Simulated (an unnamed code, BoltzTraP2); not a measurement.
**SnSe2: band edges, effective masses and transport**

Wanted: the gap, valleys, effective masses and constant-relaxation-time transport of SnSe2.

Method: DFT PBEsol, scalar-relativistic, plane waves, PAW, in the unnamed code.

This is a report of a sequence of runs, with most program output left out.

### 1. The structure

The structure is trigonal, space group P-3m1 (No. 164). The conventional cell has a = 3.811 Å, b = 3.811 Å, c = 6.136 Å, α = 90.00°, β = 90.00°, γ = 120.00°. Nearest to Sn lie 6 Se at 2.68 Å. Nearest to Se lie 3 Sn at 2.68 Å. Farther neighbours and most contacts between anions are not listed.

### 2. A first look on a coarse mesh

A coarse mesh with broad smearing shows cheaply whether there is a gap and how far the cell is from rest. The later settings follow from it.

Input file input.yaml:

```yaml
crystal:
  lattice:
    - [3.811, 0.0, 0.0]
    - [-1.9055, 3.300423, 0.0]
    - [0.0, 0.0, 6.136]
  atoms:
    - { symbol: Sn, position: [0.0, 0.0, 0.0] }
    - { symbol: Se, position: [0.333333, 0.666667, 0.249] }
    - { symbol: Se, position: [0.666667, 0.333333, 0.751] }
kpoints:
  mp_grid: { grid: [6, 6, 4] }
hamiltonian:
  xc: pbesol
scf:
  occupations: { method: gaussian, width: 0.05 }
output:
  forces: true
  stress: true
  eigenvalues: true
```

Started as:

```bash
$ dft run input.yaml --threads 4 --pin off --max-ram 9216MiB --backend cpu --events-out ev --progress --plain --runs-dir out
```

It took 1 s on 4 threads of Arm Neoverse V1, shared host; peak memory 0.39 GiB.

This step gave:

```
free energy                         : -16799.1730 eV
pressure                            : 2.543 GPa
energy per atom                     : -5599.7243 eV
volume per atom                     : 25.73 Å³
VBM k                               : 0, 0, 0
CBM k                               : 0, -0.5, 0.25
gap on the ground-state mesh        : 0.7487 eV
direct gap on the ground-state mesh : 1.005 eV
```

Force by atom:

| atom | x (eV/Å) | y (eV/Å) | z (eV/Å) | size |
| --- | --- | --- | --- | --- |
| Sn1 | 0.000 | 0.000 | 0.000 | 0.000 |
| Se2 | 0.000 | 0.000 | 0.592 | 0.592 |
| Se3 | 0.000 | 0.000 | -0.592 | 0.592 |

The cell starts compressed (2.5 GPa), and the mesh shows a gap of 0.75 eV.

### 3. The cell as tabulated

The cell keeps its given size, so that the results do not carry the functional's error in volume. The ions relax in it.

input.yaml, the sections that differ from step 2:

```yaml
kpoints:
  mp_grid: { grid: [9, 9, 6] }
scf:
  occupations: { method: gaussian, width: 0.02 }
output:
  forces: true
  stress: true
  eigenvalues: true
  populations: true
  write_density: true
  write_potential: true
  elf: true
  volumetric_format: npy
relax:
  adjacent_minimum: "off"
  f_tol: 0.001
  max_steps: 60
# crystal, hamiltonian: as in step 2
```

The job ended after 12 s (4 threads; peak memory 0.47 GiB).

Step by step:

| step | energy less that of the first step (eV) | largest force component (eV/Å) |
| --- | --- | --- |
| 1 | 0.0000 | 0.6012 |
| 2 | 0.1183 | 1.0349 |
| 3 | -0.0332 | 0.1523 |
| 4 | -0.0357 | 0.0103 |
| 5 | -0.0357 | 0.0004 |
| 6 | -0.0357 | 0.0004 |

Relaxation step 2 was tried and not accepted.

Forces are held to the 12 operations that the run works with; a distortion that breaks them can't arise in this run.

The atoms that moved most (Å):

| atom | dx | dy | dz | length |
| --- | --- | --- | --- | --- |
| Se3 | 0.000 | 0.000 | -0.060 | 0.060 |
| Se2 | 0.000 | 0.000 | 0.060 | 0.060 |

Final coordinates:

```xyz
3
Lattice="3.8110 0.0000 0.0000 -1.9055 3.3004 0.0000 0.0000 0.0000 6.1360" Properties=species:S:1:pos:R:3 pbc="T T T"
Sn    0.0000    0.0000    0.0000
Se    0.0000    2.2003    1.5883
Se    1.9055    1.1001    4.5477
```

Numbers from this step:

```
free energy                         : -16799.2198 eV
pressure                            : 0.2288 GPa
energy per atom                     : -5599.7399 eV
VBM k                               : 0.1111, 0.1111, 0
CBM k                               : 0, 0.4444, 0.3333
gap on the ground-state mesh        : 0.4792 eV
direct gap on the ground-state mesh : 1.007 eV
```

Electrostatic potential energy in the ac plane at fractional y = 0.000, with atoms of Sn within 0.2 Å of it. With pseudopotentials it is smooth inside the atoms' cores, unlike the true potential.

Values in eV, 22 rows by 14 columns, each cell a mean:
```
 25  23   0  -9   1   8  10  11  10   6  -2  -9   8  24
 12   4  -8  -6   4   9  10  10  10   7   2  -8  -6   7
 -9  -9  -6   2   7   9   9   9   9   8   6   0  -8  -9
 -2   0   4   7   9   9   8   8   8   9   8   6   2  -1
  7   7   9   9   9   8   7   6   7   9   9   9   8   7
 11  11  11  11  10   8   6   5   7   9  10  11  11  11
 12  12  12  12  11   9   7   7   8   9  11  12  12  12
 13  13  13  12  12  10  10   9  10  11  12  12  13  13
 13  13  13  13  12  12  11  11  11  12  13  13  13  13
 13  13  13  13  13  13  13  12  13  13  13  13  13  13
 14  14  13  13  13  13  13  13  13  13  13  13  13  14
 13  13  13  13  13  13  13  13  13  13  13  13  13  13
 13  13  13  13  13  12  12  12  12  12  13  13  13  13
 13  13  13  12  12  11  10  10  10  11  12  13  13  13
 12  12  12  12  11   9   8   8   8  10  11  12  12  12
 11  11  11  11  10   8   6   5   7   9  10  11  11  11
  9   9  10  10   9   8   6   5   7   8  10  10   9   9
  1   2   5   8   9   8   8   7   8   9   9   7   4   2
 -9  -8  -3   4   7   9   9   9   9   9   7   2  -5  -9
  3  -3  -9  -4   5   9  10  10  10   8   3  -6  -8  -1
 25  20  -3  -9   2   8  10  11  10   7  -2  -9   5  23
 25  25   4 -10   0   8  10  11  10   6  -4  -9  13  25
```
Columns run along a (3.8 Å; values clipped at the 3rd and 97th percentile), rows up along c (6.1 Å). Atoms in or near the plane, at fractional coordinates: Sn at (0.00, 0.00).

ELF in the ac plane at fractional y = 0.000, with atoms of Sn within 0.2 Å of it. It is the smooth field of the valence electrons, not physical close to the nuclei.

Ten even steps from '0' (0.00) to '9' (0.72), each cell a mean:
```
00233322233310
11334444443321
33345666665333
33357888886433
23357999987433
11257999987421
01247999986310
00136899975200
00013567653100
00001222221000
00000000000000
00000111110000
00013456542100
00125789874200
00147999986310
11247999986421
22357999987432
33357888886433
33346777775433
12334555554332
00233332333310
00133321233310
```
Columns run along a (3.8 Å), rows up along c (6.1 Å). Atoms in or near the plane, at fractional coordinates: Sn at (0.00, 0.00).

Valence density in the ac plane at fractional y = 0.000, with atoms of Sn within 0.2 Å of it. It is the smooth field of the valence electrons, not physical close to the nuclei.

Ten steps, logarithmic in the rise over the least value, from '0' (0 e/Å³) to '9' (15 e/Å³), each cell a mean:
```
98642111112478
76532111112357
44322111112234
22211222221122
11111222221111
00111222221100
00011122211000
00001111110000
00000111100000
00000000000000
00000000000000
00000000000000
00000011100000
00000111110000
00001122211000
00011222211100
11111222221111
22111222221122
43222111112233
66432111112356
98632111112468
99642111112579
```
Columns run along a (3.8 Å), rows up along c (6.1 Å). Atoms in or near the plane, at fractional coordinates: Sn at (0.00, 0.00).

### 4. Band mesh and path

Transport needs the bands over the whole zone. They are solved at fixed density on 18×18×10 points, with empty bands.

Input file input.yaml:

```yaml
crystal:
  lattice:
    - [3.8110001075, 0.0, 0.0]
    - [-1.9055000537, 3.3004229069, 0.0]
    - [0.0, 0.0, 6.136]
  atoms:
    - { symbol: Sn, position: [0.0, 0.0, 0.0] }
    - { symbol: Se, position: [0.3333333333, 0.6666666667, 0.2588430553] }
    - { symbol: Se, position: [0.6666666667, 0.3333333333, 0.7411569447] }
kpoints:
  mp_grid: { grid: [9, 9, 6] }
  band_path:
    path:
      - [[0.0, 0.0, 0.0], [0.5, 0.0, 0.0], [0.33333333, 0.33333333, 0.0], [0.0, 0.0, 0.0], [0.0, 0.0, 0.5], [0.5, 0.0, 0.5], [0.33333333, 0.33333333, 0.5], [0.0, 0.0, 0.5]]
      - [[0.5, 0.0, 0.5], [0.5, 0.0, 0.0]]
      - [[0.33333333, 0.33333333, 0.5], [0.33333333, 0.33333333, 0.0]]
    npoints: 8
hamiltonian:
  xc: pbesol
scf:
  occupations: { method: gaussian, width: 0.01 }
  n_extra_bands: 9
output:
  eigenvalues: true
  boltztrap: { nscf_kmesh: [18, 18, 10] }
checkpoint:
  read: start.run
  write: ck
  compress: false
  write_wavefunctions: false
  write_every: 100000
```

Wall time 9.1 s (4 threads); peak memory 0.6 GiB; 35 s of CPU time.

The electronic bands at the labelled points (eV, zero at the Fermi level of the run; v1 is the highest filled band, c1 the lowest empty one):

| point | v4 | v3 | v2 | v1 | c1 | c2 | c3 | c4 |
| --- | --- | --- | --- | --- | --- | --- | --- | --- |
| Γ | -0.81 | -0.58 | -0.58 | -0.36 | 0.65 | 2.75 | 4.37 | 4.37 |
| halfway | -2.63 | -2.09 | -0.53 | -0.33 | 1.65 | 3.53 | 4.95 | 5.20 |
| M | -3.33 | -2.77 | -1.72 | -0.52 | 0.90 | 3.35 | 4.88 | 4.89 |
| halfway | -3.42 | -3.22 | -1.71 | -1.58 | 1.05 | 4.83 | 4.98 | 5.88 |
| K | -3.85 | -3.54 | -1.99 | -1.99 | 0.76 | 6.02 | 6.02 | 6.79 |
| halfway | -3.57 | -1.61 | -1.52 | -0.46 | 1.75 | 4.60 | 4.70 | 5.25 |
| Γ | -0.81 | -0.58 | -0.58 | -0.36 | 0.65 | 2.75 | 4.37 | 4.37 |
| halfway | -0.89 | -0.89 | -0.46 | -0.46 | 1.63 | 2.73 | 4.21 | 4.21 |
| A | -0.94 | -0.94 | -0.38 | -0.38 | 2.25 | 2.63 | 4.06 | 4.06 |
| halfway | -2.12 | -1.90 | -1.73 | -0.69 | 1.27 | 4.19 | 5.29 | 5.37 |
| L | -2.55 | -2.29 | -1.19 | -1.00 | 0.40 | 3.72 | 4.33 | 5.43 |
| halfway | -3.73 | -3.05 | -0.88 | -0.72 | 1.30 | 3.97 | 4.75 | 5.22 |
| H | -4.46 | -3.99 | -0.65 | -0.65 | 2.04 | 4.05 | 4.05 | 5.59 |
| halfway | -2.93 | -2.25 | -1.25 | -1.09 | 1.82 | 4.17 | 5.38 | 5.43 |
| A | -0.94 | -0.94 | -0.38 | -0.38 | 2.25 | 2.63 | 4.06 | 4.06 |
| jump to L | -2.55 | -2.29 | -1.19 | -1.00 | 0.40 | 3.72 | 4.33 | 5.43 |
| halfway | -2.91 | -2.67 | -1.19 | -0.76 | 0.40 | 3.61 | 5.12 | 5.33 |
| M | -3.33 | -2.77 | -1.72 | -0.52 | 0.90 | 3.35 | 4.88 | 4.89 |
| jump to H | -4.46 | -3.99 | -0.65 | -0.65 | 2.04 | 4.05 | 4.05 | 5.59 |
| halfway | -4.21 | -3.78 | -1.31 | -1.31 | 1.35 | 4.97 | 4.97 | 6.24 |
| K | -3.85 | -3.54 | -1.99 | -1.99 | 0.76 | 6.02 | 6.02 | 6.79 |

The path shows an indirect gap of 0.52 eV (valence top between K and Γ, conduction bottom between L and M). The least direct gap is 1.01 eV.

### 5. Locating the extrema

An extremum need not lie on a mesh point. Small steps around each candidate give slope and curvature, and a Newton step moves towards the true extremum.

input.yaml, the sections that differ from step 4:

```yaml
kpoints:
  mp_grid: { grid: [9, 9, 6] }
output:
  eigenvalues: true
  eigenstates:
    kpoints:
      - [0.0, 0.444444444, 0.3]
      - [0.031054434, 0.428917228, 0.3]
      - [0.0, 0.471338373, 0.3]
      - [0.0, 0.444444444, 0.35]
      - [0.021958801, 0.452481923, 0.3]
      - [0.021958801, 0.414448165, 0.3]
      - [0.021958801, 0.433465044, 0.335355339]
      - [0.021958801, 0.433465044, 0.264644661]
      [... 30 more points cut here ...]
# crystal, hamiltonian, scf, checkpoint: as in step 4
```

Run time: 2.6 s. Hardware: 4 threads; peak memory 0.43 GiB; 9.2 s of CPU time.

### 6. Locating the extrema

input.yaml, the sections that differ from step 5:

```yaml
output:
  eigenvalues: true
  eigenstates:
    kpoints:
      - [0.0, 0.450444593, 0.346134992]
      - [0.010351478, 0.445268854, 0.346134992]
      - [0.0, 0.459409236, 0.346134992]
      - [0.0, 0.450444593, 0.362801659]
      - [0.0073196, 0.453123752, 0.346134992]
      - [0.0073196, 0.440445833, 0.346134992]
      - [0.0073196, 0.446784793, 0.357920105]
      - [0.0073196, 0.446784793, 0.334349879]
      [... 30 more points cut here ...]
# crystal, kpoints, hamiltonian, scf, checkpoint: as in step 5
```

Elapsed: 2.5 s, on 4 threads; peak memory 0.43 GiB; 9.1 s of CPU time.

### 7. Effective masses

The curvature is taken from levels at small steps around each extremum, in 13 directions and at two step lengths.

input.yaml, the sections that differ from step 6:

```yaml
output:
  eigenvalues: true
  eigenstates:
    kpoints:
      - [0.0, 0.450104041, 0.343568512]
      - [0.004852316, 0.447677883, 0.343568512]
      - [0.0, 0.45430627, 0.343568512]
      - [0.0, 0.450104041, 0.35138111]
      - [0.003431106, 0.451359913, 0.343568512]
      - [0.003431106, 0.445417064, 0.343568512]
      - [0.003431106, 0.448388488, 0.349092853]
      - [0.003431106, 0.448388488, 0.338044171]
      [... 204 more points cut here ...]
# crystal, kpoints, hamiltonian, scf, checkpoint: as in step 6
```

It took 6.2 s on 4 threads; peak memory 0.5 GiB.

This step gave:

| Quantity | Value |
| --- | --- |
| gap | 0.4487 eV |
| least direct gap at the extrema | 1.007 eV |

Principal masses from central differences at 0.008 and 0.03 1/Å; none where several bands meet, where no mass tensor could be fitted or where the gap at the point is too small for a parabola. Band extrema:

| band | point | k1 | k2 | k3 | valleys in the zone | degeneracy | E - E_VBM (eV) | direct gap there (eV) | m1 (m_e) | m2 (m_e) | m3 (m_e) | DOS mass of one valley (m_e) | conductivity mass (m_e) | non-parabolicity (1/eV) |
| --- | --- | --- | --- | --- | --- | --- | --- | --- | --- | --- | --- | --- | --- | --- |
| conduction | (0,0.45,0.34) | 0 | 0.4501 | 0.3436 | 6 | 1 | 0.4487 | 1.128 | 0.179 | 0.269 | 0.612 | 0.309 | 0.274 | - |
| conduction | Γ | 0 | 0 | 0 | 1 | 1 | 0.857 | 1.007 | 0.0922 | 0.0922 | 0.0993 | 0.0945 | 0.0944 | 0.73 |
| conduction | K | 0.3333 | 0.3333 | 0 | 2 | 1 | 0.9692 | 2.748 | 0.357 | 0.64 | 0.64 | 0.527 | 0.506 | - |
| valence | Γ-K 0.24 | 0.08 | 0.08 | 0 | 6 | 1 | 0 | 2.043 | 0.341 | 1.52 | 1.89 | 0.994 | 0.729 | - |

Cartesian directions of the cell. Directional masses, by row:

| band | point | branch from the edge | offset from the edge (eV) | m along 100 (m_e) | m along 010 (m_e) | m along 001 (m_e) | m along 110 (m_e) | m along 101 (m_e) | m along 011 (m_e) | m along 111 (m_e) |
| --- | --- | --- | --- | --- | --- | --- | --- | --- | --- | --- |
| conduction | (0,0.45,0.34) | 1 | 0 | 0.179 | 0.612 | 0.269 | 0.276 | 0.215 | 0.377 | 0.275 |
| conduction | Γ | 1 | 0 | 0.0922 | 0.0922 | 0.0993 | 0.0922 | 0.0956 | 0.0956 | 0.0945 |
| conduction | K | 1 | 0 | 0.64 | 0.64 | 0.357 | 0.64 | 0.458 | 0.458 | 0.505 |
| valence | Γ-K 0.24 | 1 | 0 | 1.24 | 1.41 | 0.383 | 1.49 | 1.01 | 0.484 | 0.897 |

The refined gap is 0.449 eV, 31 meV under the value on the ground-state mesh, which misses an extremum.

[end of part 1 of 2]

[Launcher and loader lines and one remark on files are left out of these logs.]

[Logs are printed without paths, hosts, clocks, repeated set-up lines and the standing remarks that a program may print on its own settings, such as how far it seeks lower states.]

[Hosts, paths, dates, database ids (printed as entryN), source tags and the programs' standing remarks are cut or masked in the printed files.]
